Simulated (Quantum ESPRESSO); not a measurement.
# The (111) face of fcc Sr (6-atom slab): surface electronic structure, part 4 of 4

Wanted: the bands by layer, the work function or ionisation potential, and valence spectra of the (111) face of fcc Sr (6-atom slab).

Quantum ESPRESSO 7.5; DFT, PBEsol, plane waves, ultrasoft GBRV pseudopotentials, scalar-relativistic.

So far, work function, upper face (eV): step 4 (planar potential and vacuum level) 2.60.

### 6. Other settings: self-consistent run: degauss = 0.00735, mixing_beta = 0.7 and mixing_mode = "TF"

This step: DFT, PBEsol, plane waves, ultrasoft GBRV pseudopotentials, scalar-relativistic; changed: degauss = 0.00735, mixing_beta = 0.7, mixing_mode = "TF" (Quantum ESPRESSO 7.5).

Some settings are changed to see whether the read-outs move.

File scf.in:

```
&control
  calculation = 'scf'
  prefix = 'pes'
  outdir = './tmp'
  pseudo_dir = './pp'
  tprnfor = .true.
/
&system
  ibrav = 0
  nat = 6
  ntyp = 1
  ecutwfc = 40.0
  ecutrho = 200.0
  occupations = 'smearing'
  nbnd = 48
  smearing = 'fd'
  degauss = 0.00735
/
&electrons
  conv_thr = 3.6e-08
  mixing_beta = 0.7
  electron_maxstep = 120
  mixing_mode = 'TF'
  mixing_ndim = 4
/
ATOMIC_SPECIES
Sr 87.6200 sr_pbesol_v1.uspp.F.UPF
CELL_PARAMETERS angstrom
 4.302532440 0.000000000 0.000000000
 2.151266220 3.726100660 0.000000000
 0.000000000 0.000000000 30.565014080
ATOMIC_POSITIONS crystal
Sr 0.000000000 0.000000000 0.775954080
Sr 0.333333330 0.333333330 0.667888750
Sr 0.666666670 0.666666670 0.557467710
Sr 1.000000000 0.000000000 0.442532290
Sr 0.333333330 0.333333330 0.332111250
Sr 0.666666670 0.666666670 0.224045920
K_POINTS automatic
12 12 1 0 0 0
```

On the command line:

```console
$ OMP_NUM_THREADS=1 mpirun -n 4 pw.x -nk 4 -in scf.in > scf.out
```

Log:

```text
[banner, memory and clock lines left out]
Program PWSCF v.7.5 starts

          URL

     Message from routine setup:
     using ibrav=0 with symmetry is DISCOURAGED, use correct ibrav instead

     G-vector sticks info

     bravais-lattice index     =            0
     lattice parameter (alat)  =       8.1306  a.u.
     unit-cell volume          =    3306.7392 (a.u.)^3
     number of atoms/cell      =            6
     number of atomic types    =            1
     number of electrons       =        60.00
     number of Kohn-Sham states=           48
     kinetic-energy cutoff     =      40.0000  Ry
     charge density cutoff     =     200.0000  Ry
     scf convergence threshold =      3.6E-08
     mixing beta               =       0.7000
     number of iterations used =            4  TF        mixing
     Exchange-correlation= SLA  PW   PSX  PSC
                           (   1   4  10   8   0   0   0)

     celldm(1)=   8.130608  celldm(2)=   0.000000  celldm(3)=   0.000000
     celldm(4)=   0.000000  celldm(5)=   0.000000  celldm(6)=   0.000000

     crystal axes: (cart. coord. in units of alat)
               a(1) = (   1.000000   0.000000   0.000000 )
               a(2) = (   0.500000   0.866025   0.000000 )
               a(3) = (   0.000000   0.000000   7.103959 )

     reciprocal axes: (cart. coord. in units 2 pi/alat)
               b(1) = (  1.000000 -0.577351  0.000000 )
               b(2) = (  0.000000  1.154701  0.000000 )
               b(3) = (  0.000000  0.000000  0.140767 )

     PseudoPot. # 1 for Sr read from file:
     ./pp/sr_pbesol_v1.uspp.F.UPF
     Pseudo is Ultrasoft + core correction, Zval = 10.0
     Generated by new atomic code, or converted to UPF format
     Using radial grid of  883 points,  6 beta functions with:
                l(1) =   0
                l(2) =   0
                l(3) =   1
                l(4) =   1
                l(5) =   2
                l(6) =   2
     Q(r) pseudized with  6 coefficients,  rinner =    1.400   1.400   1.400
                                                       1.400   1.400

     atomic species   valence    mass     pseudopotential
     Sr               10.00    87.62000     Sr( 1.00)

     12 Sym. Ops., with inversion, found ( 6 have fractional translation)

   Cartesian axes

     site n.     atom                  positions (alat units)
         1        Sr     tau(   1) = (   0.0000000   0.0000000   5.5123460  )
         2        Sr     tau(   2) = (   0.5000000   0.2886750   4.7446543  )
         3        Sr     tau(   3) = (   1.0000000   0.5773500   3.9602278  )
         4        Sr     tau(   4) = (   1.0000000   0.0000000   3.1437312  )
         5        Sr     tau(   5) = (   0.5000000   0.2886750   2.3593047  )
         6        Sr     tau(   6) = (   1.0000000   0.5773500   1.5916130  )

     number of k points=    19  Fermi-Dirac smearing, width (Ry)=  0.0073
                       cart. coord. in units 2pi/alat
        k(    1) = (   0.0000000   0.0000000   0.0000000), wk =   0.0138889
        k(    2) = (   0.0000000   0.0962251   0.0000000), wk =   0.0833333
        k(    3) = (   0.0000000   0.1924502   0.0000000), wk =   0.0833333
        k(    4) = (   0.0000000   0.2886753   0.0000000), wk =   0.0833333
        k(    5) = (   0.0000000   0.3849004   0.0000000), wk =   0.0833333
        k(    6) = (   0.0000000   0.4811254   0.0000000), wk =   0.0833333
        k(    7) = (   0.0000000  -0.5773505   0.0000000), wk =   0.0416667
        k(    8) = (   0.0833333   0.1443376   0.0000000), wk =   0.0833333
        k(    9) = (   0.0833333   0.2405627   0.0000000), wk =   0.1666667
        k(   10) = (   0.0833333   0.3367878   0.0000000), wk =   0.1666667
        k(   11) = (   0.0833333   0.4330129   0.0000000), wk =   0.1666667
        k(   12) = (   0.0833333  -0.6254631   0.0000000), wk =   0.1666667
        k(   13) = (   0.1666667   0.2886753   0.0000000), wk =   0.0833333
        k(   14) = (   0.1666667   0.3849004   0.0000000), wk =   0.1666667
        k(   15) = (   0.1666667  -0.6735756   0.0000000), wk =   0.1666667
        k(   16) = (   0.1666667  -0.5773505   0.0000000), wk =   0.0833333
        k(   17) = (   0.2500000  -0.7216882   0.0000000), wk =   0.0833333
        k(   18) = (   0.2500000  -0.6254631   0.0000000), wk =   0.1666667
        k(   19) = (   0.3333333  -0.5773505   0.0000000), wk =   0.0277778

     Dense  grid:   157953 G-vectors     FFT dimensions: (  45,  45, 270)

     Smooth grid:   113153 G-vectors     FFT dimensions: (  36,  36, 240)

     Check: negative core charge=   -0.000001

     Initial potential from superposition of free atoms

     starting charge      59.8154, renormalised to      60.0000

     negative rho (up, down):  3.857E-01 0.000E+00
     Starting wfcs are   78 randomized atomic wfcs

     per-process dynamical memory:   166.5 Mb

     Self-consistent Calculation

     iteration #  1     ecut=    40.00 Ry     beta= 0.70
     Davidson diagonalization with overlap
     ethr =  1.00E-02,  avg # of iterations =  2.0

     negative rho (up, down):  3.878E-01 0.000E+00

     total energy              =    -420.33034693 Ry
     estimated scf accuracy    <       0.79017469 Ry

     iteration #  2     ecut=    40.00 Ry     beta= 0.70
     Davidson diagonalization with overlap
     ethr =  1.32E-03,  avg # of iterations =  1.0

     negative rho (up, down):  3.992E-01 0.000E+00

     total energy              =    -420.28930164 Ry
     estimated scf accuracy    <       0.36004013 Ry

     iteration #  3     ecut=    40.00 Ry     beta= 0.70
     Davidson diagonalization with overlap
     ethr =  6.00E-04,  avg # of iterations =  1.5

     negative rho (up, down):  4.049E-01 0.000E+00

     total energy              =    -420.30563343 Ry
     estimated scf accuracy    <       0.02454859 Ry

     iteration #  4     ecut=    40.00 Ry     beta= 0.70
     Davidson diagonalization with overlap
     ethr =  4.09E-05,  avg # of iterations =  5.2

     negative rho (up, down):  4.049E-01 0.000E+00

     total energy              =    -420.30879186 Ry
     estimated scf accuracy    <       0.04905663 Ry

     iteration #  5     ecut=    40.00 Ry     beta= 0.70
     Davidson diagonalization with overlap
     ethr =  4.09E-05,  avg # of iterations =  1.0

     negative rho (up, down):  4.037E-01 0.000E+00

     total energy              =    -420.30884888 Ry
     estimated scf accuracy    <       0.04907045 Ry

     iteration #  6     ecut=    40.00 Ry     beta= 0.70
     Davidson diagonalization with overlap
     ethr =  4.09E-05,  avg # of iterations =  1.0

[...]
ethr =  4.09E-05,  avg # of iterations =  2.3

     negative rho (up, down):  4.028E-01 0.000E+00

     total energy              =    -420.30412647 Ry
     estimated scf accuracy    <       0.00489721 Ry

     iteration # 11     ecut=    40.00 Ry     beta= 0.70
     Davidson diagonalization with overlap
     ethr =  8.16E-06,  avg # of iterations =  4.5

     negative rho (up, down):  4.009E-01 0.000E+00

     total energy              =    -420.30463439 Ry
     estimated scf accuracy    <       0.00219379 Ry

     iteration # 12     ecut=    40.00 Ry     beta= 0.70
     Davidson diagonalization with overlap
     ethr =  3.66E-06,  avg # of iterations =  3.4

     negative rho (up, down):  3.992E-01 0.000E+00

     total energy              =    -420.30482590 Ry
     estimated scf accuracy    <       0.00136892 Ry

     iteration # 13     ecut=    40.00 Ry     beta= 0.70
     Davidson diagonalization with overlap
     ethr =  2.28E-06,  avg # of iterations =  3.6

     negative rho (up, down):  4.013E-01 0.000E+00

     total energy              =    -420.30486777 Ry
     estimated scf accuracy    <       0.00091768 Ry

     iteration # 14     ecut=    40.00 Ry     beta= 0.70
     Davidson diagonalization with overlap
     ethr =  1.53E-06,  avg # of iterations =  5.1

     negative rho (up, down):  3.995E-01 0.000E+00

     total energy              =    -420.30533985 Ry
     estimated scf accuracy    <       0.00029604 Ry

     iteration # 15     ecut=    40.00 Ry     beta= 0.70
     Davidson diagonalization with overlap
     ethr =  4.93E-07,  avg # of iterations =  5.3

     negative rho (up, down):  4.005E-01 0.000E+00

     total energy              =    -420.30541329 Ry
     estimated scf accuracy    <       0.00011593 Ry

     iteration # 16     ecut=    40.00 Ry     beta= 0.70
     Davidson diagonalization with overlap
     ethr =  1.93E-07,  avg # of iterations =  3.6

     negative rho (up, down):  4.005E-01 0.000E+00

     total energy              =    -420.30547088 Ry
     estimated scf accuracy    <       0.00000834 Ry

     iteration # 17     ecut=    40.00 Ry     beta= 0.70
     Davidson diagonalization with overlap
     ethr =  1.39E-08,  avg # of iterations =  5.2

     negative rho (up, down):  4.003E-01 0.000E+00

     total energy              =    -420.30549620 Ry
     estimated scf accuracy    <       0.00000191 Ry

     iteration # 18     ecut=    40.00 Ry     beta= 0.70
     Davidson diagonalization with overlap
     ethr =  3.19E-09,  avg # of iterations =  4.1

     negative rho (up, down):  4.003E-01 0.000E+00

     total energy              =    -420.30550810 Ry
     estimated scf accuracy    <       0.00000058 Ry

     iteration # 19     ecut=    40.00 Ry     beta= 0.70
     Davidson diagonalization with overlap
     ethr =  9.64E-10,  avg # of iterations =  4.7

     negative rho (up, down):  4.003E-01 0.000E+00

     total energy              =    -420.30550927 Ry
     estimated scf accuracy    <       0.00000020 Ry

     iteration # 20     ecut=    40.00 Ry     beta= 0.70
     Davidson diagonalization with overlap
     ethr =  3.39E-10,  avg # of iterations =  2.6

     negative rho (up, down):  4.003E-01 0.000E+00

     End of self-consistent calculation

          k = 0.0000 0.0000 0.0000 ( 14127 PWs)   bands (ev):

   -34.2325 -34.2325 -33.9139 -33.9077 -33.8151 -33.8151 -16.2991 -16.2991
   -16.1240 -16.1240 -16.1240 -16.1240 -15.9928 -15.9203 -15.8413 -15.8413
   -15.8288 -15.8288 -15.8145 -15.7958 -15.7410 -15.7409 -15.7408 -15.7408
    -0.9663  -0.7438  -0.3205   0.2009   0.8209   1.3261   2.7970   2.9398
     3.1943   3.6657   4.0829   4.6618   4.7365   4.7365   4.7715   4.7720
     4.9123   4.9123   4.9139   4.9145   4.9365   5.0232   5.0233   5.1640

          k = 0.0000 0.0962 0.0000 ( 14101 PWs)   bands (ev):

   -34.2320 -34.2320 -33.9133 -33.9072 -33.8145 -33.8145 -16.2975 -16.2975
   -16.1337 -16.1337 -16.1262 -16.1262 -15.9896 -15.9202 -15.8498 -15.8440
   -15.8421 -15.8308 -15.8102 -15.7967 -15.7500 -15.7496 -15.7431 -15.7430
    -0.8689  -0.6479  -0.2274   0.2921   0.9111   1.4220   2.8008   2.9660
     3.2139   3.6587   4.0466   4.5227   4.5638   4.6092   4.6932   4.7855
     4.8155   4.8465   4.8615   4.9559   4.9920   5.0381   5.0782   5.1177

          k = 0.0000 0.1925 0.0000 ( 14072 PWs)   bands (ev):

   -34.2304 -34.2304 -33.9114 -33.9059 -33.8130 -33.8130 -16.2932 -16.2932
   -16.1598 -16.1598 -16.1324 -16.1324 -15.9809 -15.9224 -15.8745 -15.8665
   -15.8513 -15.8364 -15.8073 -15.7997 -15.7745 -15.7721 -15.7490 -15.7488
    -0.5843  -0.3689   0.0423   0.5544   1.1675   1.6924   2.8039   3.0333
[...]
k = 0.0000 0.2887 0.0000 ( 14128 PWs)   bands (ev):

[...]
k = 0.0000 0.3849 0.0000 ( 14128 PWs)   bands (ev):

[...]
k = 0.0000 0.4811 0.0000 ( 14152 PWs)   bands (ev):

[...]
k = 0.0000-0.5774 0.0000 ( 14162 PWs)   bands (ev):

[...]
k = 0.0833 0.1443 0.0000 ( 14087 PWs)   bands (ev):

[...]
k = 0.0833 0.2406 0.0000 ( 14099 PWs)   bands (ev):

[...]
k = 0.0833 0.3368 0.0000 ( 14124 PWs)   bands (ev):

[...]
k = 0.0833 0.4330 0.0000 ( 14148 PWs)   bands (ev):

[...]
k = 0.0833-0.6255 0.0000 ( 14157 PWs)   bands (ev):

[...]
k = 0.1667 0.2887 0.0000 ( 14110 PWs)   bands (ev):

[...]
k = 0.1667 0.3849 0.0000 ( 14127 PWs)   bands (ev):

[...]
k = 0.1667-0.6736 0.0000 ( 14139 PWs)   bands (ev):

[...]
k = 0.1667-0.5774 0.0000 ( 14112 PWs)   bands (ev):

[...]
k = 0.2500-0.7217 0.0000 ( 14126 PWs)   bands (ev):

[...]
k = 0.2500-0.6255 0.0000 ( 14126 PWs)   bands (ev):

[...]
2.9246   3.0130   3.1643   3.2153   3.3870   3.4302   3.4872   3.5428
     3.7741   4.0260   4.0583   5.1626   5.2092   5.3711   5.5665   5.6602

          k = 0.3333-0.5774 0.0000 ( 14088 PWs)   bands (ev):

   -34.2232 -34.2232 -33.9012 -33.9012 -33.8059 -33.8059 -16.2728 -16.2728
   -16.2238 -16.2238 -16.2202 -16.2202 -15.9537 -15.9525 -15.9525 -15.9289
   -15.9033 -15.9033 -15.8334 -15.8334 -15.8227 -15.8227 -15.8093 -15.8072
     2.3738   2.4281   2.4281   2.4351   2.5450   2.5450   2.7199   2.7199
     2.7412   2.9641   2.9641   3.1803   3.3152   3.4837   3.4837   3.6144
     3.6144   3.8452   3.8880   5.1642   5.1643   5.4943   5.6463   5.6473

     the Fermi energy is     2.6113 ev

!    total energy              =    -420.30550998 Ry
     estimated scf accuracy    <       0.00000002 Ry
     smearing contrib. (-TS)   =      -0.01924892 Ry
     internal energy E=F+TS    =    -420.28626106 Ry

     The total energy is F=E-TS. E is the sum of the following terms:
     one-electron contribution =   -1040.17160967 Ry
     hartree contribution      =     520.34771016 Ry
     xc contribution           =    -107.93060485 Ry
     ewald contribution        =     207.46824329 Ry

     convergence has been achieved in  20 iterations

     negative rho (up, down):  4.003E-01 0.000E+00

     Forces acting on atoms (cartesian axes, Ry/au):

     atom    1 type  1   force =    -0.00000000    0.00000000    0.00050136
     atom    2 type  1   force =     0.00000000    0.00000000    0.00006307
     atom    3 type  1   force =     0.00000000    0.00000000   -0.00400807
     atom    4 type  1   force =    -0.00000000    0.00000000    0.00400807
     atom    5 type  1   force =     0.00000000   -0.00000000   -0.00006307
     atom    6 type  1   force =     0.00000000   -0.00000000   -0.00050136

     Total force =     0.005713     Total SCF correction =     0.000257

     XML data file, charge density, pseudopotentials, collected wavefunctions

                                        0.00s GPU  (     468 calls)
```

Wall time 1.9 min (4 MPI ranks of Intel Xeon Platinum 8488C (Sapphire Rapids), shared host).

This step gave:

* free energy: -5718.5478 eV
* Fermi energy: 2.611 eV

Against step 3 (now smearing width 0.1 eV and other mixing), the free energy moves by -16.2 meV an atom.

### 7. Other settings: planar potential: degauss = 0.00735, mixing_beta = 0.7 and mixing_mode = "TF"

pp.x writes the bare plus Hartree potential and average.x takes its planar mean, whose flat part in the vacuum is the vacuum level.

File pp.in:

```
&inputpp
  prefix = 'pes'
  outdir = './tmp'
  filplot = 'v.dat'
  plot_num = 11
/
```

File average.in:

```
1
v.dat
1.0
400
3
3.779
```

On the command line:

```console
$ OMP_NUM_THREADS=1 pp.x -in pp.in > pp.out
$ OMP_NUM_THREADS=1 average.x < average.in > average.out
```

Log:

```text
[banner, memory and clock lines left out]
Program POST-PROC v.7.5 starts

          URL

     ./tmp/pes.save/

     IMPORTANT: XC functional enforced from input :
     Exchange-correlation= PBESOL
                           (   1   4  10   8   0   0   0)
     Any further DFT definition will be discarded
     Please, verify this is what you really want

     G-vector sticks info

     Check: negative core charge=   -0.000001

     negative rho (up, down):  4.003E-01 0.000E+00

     Calling punch_plot, plot_num =  11
     Writing data to file  v.dat
     Message from routine chdens:
     namelist plot not found or invalid, exiting
```

It took 3.8 s on 1 MPI rank.

This step gave:

```yaml
work_function_upper_face: 2.676 eV
work_function_lower_face: 2.676 eV
```

From the Fermi level. The planar mean, electrostatic potential by z:

```csv
z (Å),"planar mean, electrostatic potential (eV)"
0,2.68
1,2.68
2,2.67
3,2.65
4,2.51
5,1.69
6,-2.34
7,-13.8
8,0.279
9,0.314
10,-13.7
11,-1.74
12,1.40
13,-6.78
14,-7.90
15,1.45
16,-0.296
17,-14.6
18,-0.843
19,1.20
20,-9.10
21,-5.50
22,1.38
23,-3.34
24,-12.0
25,0.240
26,2.21
27,2.60
28,2.66
29,2.67
30,2.68
```

Between step 4 and this run (smearing width 0.1 eV) the value for the work function, upper face moves from 2.60 eV to 2.68 eV (+3 %).

### 8. Results

```
work function          : 2.60 eV
states held at the top : 0.29 eV at Γ (37 % on each face); 0.60 eV at M (49 % on each face); 1.19 eV at K (40 % on each face); 1.24 eV at K (37 % on each face)
```

The Fermi level of the (111) face of fcc Sr (6-atom slab) lies 2.60 eV below the vacuum. 6 levels of weight over 0.3 between −3.0 and 2.6 eV at the labelled points keep to the outer layers (over 36 % in the top region, under 6 % in the middle), as surface states do (in so thin a slab a quantum-well level with a node in the middle can look the same); of these the nearest to the zero is at 0.29 eV (Γ), an empty state that only inverse or two-photon photoemission would see. Small or evenly spaced maxima in the DOS and spectra can be ripples of the k-mesh or the slab's few quantum-well levels.

[Logs are printed without paths, hosts, clocks, repeated set-up lines and the standing remarks that a program may print on its own settings, such as how far it seeks lower states.]

[Hosts, paths, dates, database ids (printed as entryN), source tags and the programs' standing remarks are cut or masked in the printed files.]

[Maps of the electrostatic potential energy from the unnamed code leave out the sawtooth potential of an applied field or a dipole correction, so their vacuum need not be flat; work functions include it.]
